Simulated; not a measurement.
## GaS (P6_3/mmc): G0W0 under other settings

A base run on GaS (P6_3/mmc), then changed inputs.

Main program and level: unnamed code; G0W0 on PBE, plane waves, PAW.

This is a report of a sequence of runs, with most program output left out.

### 1. Starting point

The structure is hexagonal, space group P6_3/mmc (No. 194). The conventional cell has a = 3.585 Å, b = 3.585 Å, c = 15.500 Å, α = 90.00°, β = 90.00°, γ = 120.00°. Ga has 3 S at 2.34 Å and 1 Ga at 2.48 Å nearest. Nearest to S lie 3 Ga at 2.34 Å. Farther neighbours and most contacts between anions are not listed.

The cell and positions come from the Crystallography Open Database and are kept as given unless a step says otherwise. The default PAW set here is soft_2. Its files were made with PBE.

### 2. The base run: 6×6×2 mesh, 210 empty bands, screening to 66 eV

Now the one-shot GW correction: screening in the RPA, then the self-energy of the levels asked for.

File input.yaml:

```yaml
crystal:
  lattice:
    - [3.585, 0.0, 0.0]
    - [-1.7925, 3.1047010726, 0.0]
    - [0.0, 0.0, 15.5]
  atoms:
    - { symbol: Ga, position: [0.3333333333, 0.6666666667, 0.17] }
    - { symbol: Ga, position: [0.6666666667, 0.3333333333, 0.67] }
    - { symbol: Ga, position: [0.3333333333, 0.6666666667, 0.33] }
    - { symbol: Ga, position: [0.6666666667, 0.3333333333, 0.83] }
    - { symbol: S, position: [0.3333333333, 0.6666666667, 0.6] }
    - { symbol: S, position: [0.6666666667, 0.3333333333, 0.1] }
    - { symbol: S, position: [0.3333333333, 0.6666666667, 0.9] }
    - { symbol: S, position: [0.6666666667, 0.3333333333, 0.4] }
kpoints:
  mp_grid: { grid: [6, 6, 2] }
hamiltonian:
  xc: pbe
scf:
  occupations: { method: fixed }
gw:
  n_empty_bands: 210
  ecut_chi: 66
  qp_bands: [v2, c2]
  qp_kpoints: band_edges
  screening: { model: contour_deformation }
```

Command:

```sh
dft run input.yaml --threads 3 --pin off --max-ram 64512MiB --backend cuda --events-out ev --progress --plain --runs-dir out --devices 1 --max-vram 24GiB  # rebuilt from the run's record
```

The job ended after 16 s (1 × NVIDIA H100 80GB HBM3 (shared by 3 runs) with 3 threads of AMD EPYC 7R13 (Zen 3), shared host; peak memory 1.4 GiB).

Numbers from this step:

```
bands summed                                 : 248
RPA ε∞ on this mesh (eigenvalues)            : 5.330, 6.858, 6.858
plane waves in the screening matrix          : 219
q-points in the mesh                         : 72
G0W0 gap on the mesh                         : 2.243 eV
k of the valence top                         : 0, 0, 0
k of the conduction bottom                   : 0, -0.5, 0
starting gap on the mesh                     : 1.576 eV
Z at the valence top                         : 0.7686
Z at the conduction bottom                   : 0.7955
least direct G0W0 gap on the computed points : 2.736 eV
```

The gap on the mesh goes from 1.58 eV to 2.24 eV, a correction of +0.67 eV. Between the two edge states, bare exchange in place of the xc potential would open the gap by 5.72 eV, and correlation takes back 5.06 eV.

### 3. Variant: guard bands

input.yaml, as its differences from that of step 2:

```diff
@@ -21,4 +21,4 @@
 gw:
-  n_empty_bands: 210
-  ecut_chi: 66
+  n_empty_bands: 280
+  ecut_chi: 80
   qp_bands: [v2, c2]
@@ -26 +26,2 @@
   screening: { model: contour_deformation }
+  n_guard_bands: 0
```

It took 30 s on 1 × NVIDIA H100 80GB HBM3 (shared by 3 runs) with 3 threads; peak memory 1.6 GiB; 50 s of CPU time.

The G0W0 gap on the mesh is 2.290 eV.

Against the base:

```csv
setting,base,variant
empty bands,210,280
screening cutoff (eV),66,80
n guard bands,-,0
```

```csv
quantity,variant,base
starting gap on the mesh,1.576,1.576
G0W0 gap on the mesh,2.290,2.243
least direct G0W0 gap on the computed points,2.737,2.736
Z at the valence top,0.767,0.769
Z at the conduction bottom,0.795,0.795
```

### 4. Variant: norm-conserving files, smooth pair densities

This step: G0W0 on PBE, plane waves, norm-conserving pseudopotentials.

input.yaml, as its differences from that of step 3:

```diff
@@ -18,2 +18,3 @@
   xc: pbe
+  pseudopotentials: { kind: nc }
 scf:
@@ -26,2 +27,2 @@
   screening: { model: contour_deformation }
-  n_guard_bands: 0
+  pair_densities: pseudo
```

Run time: 44 s. Hardware: 1 × NVIDIA H100 80GB HBM3 (shared by 3 runs) with 3 threads; peak memory 2.5 GiB.

The G0W0 gap on the mesh is 2.451 eV.

Against the base:

```csv
setting,base,variant
files,default PAW,norm-conserving
empty bands,210,280
screening cutoff (eV),66,80
pair densities,-,pseudo
```

```csv
quantity,variant,base
starting gap on the mesh,1.582,1.576
G0W0 gap on the mesh,2.451,2.243
least direct G0W0 gap on the computed points,2.494,2.736
Z at the valence top,0.767,0.769
Z at the conduction bottom,0.796,0.795
```

### 5. Results

| Property | Result |
| --- | --- |
| base | 2.24 eV, 16 s |
| guard bands | 2.29 eV, 30 s |
| norm-conserving files, smooth pair densities | 2.45 eV, 44 s |

Guard bands: the gap moves by +0.05 eV. The variant differs from the base in empty bands, screening cutoff and n guard bands together, so the change can't be laid to one of them. Norm-conserving files, smooth pair densities: the gap moves by +0.21 eV and the time by a factor of 2.8 (the plane-wave cutoff goes from 420 to 1088.46 eV). The variant differs from the base in files, empty bands, screening cutoff and pair densities together, so the change can't be laid to one of them. All runs here use a coarse mesh and modest cutoffs; they test settings and are not final values. The many-body steps are scalar-relativistic: spin-orbit coupling is not in them.

[Paths, hosts, dates, memory and timing lines, banners, echoed tables and standing remarks are left out of the program output.]

[Logs are printed without paths, hosts, clocks, repeated set-up lines and the standing remarks that a program may print on its own settings, such as how far it seeks lower states.]

[Runs of the session that timed out or met a known fault of the program may be left out.]

[Cells called generated may have been cut or substituted from an entry of the Crystallography Open Database or the Materials Project.]

[Hosts, paths, dates, database ids (printed as entryN), source tags and the programs' standing remarks are cut or masked in the printed files.]
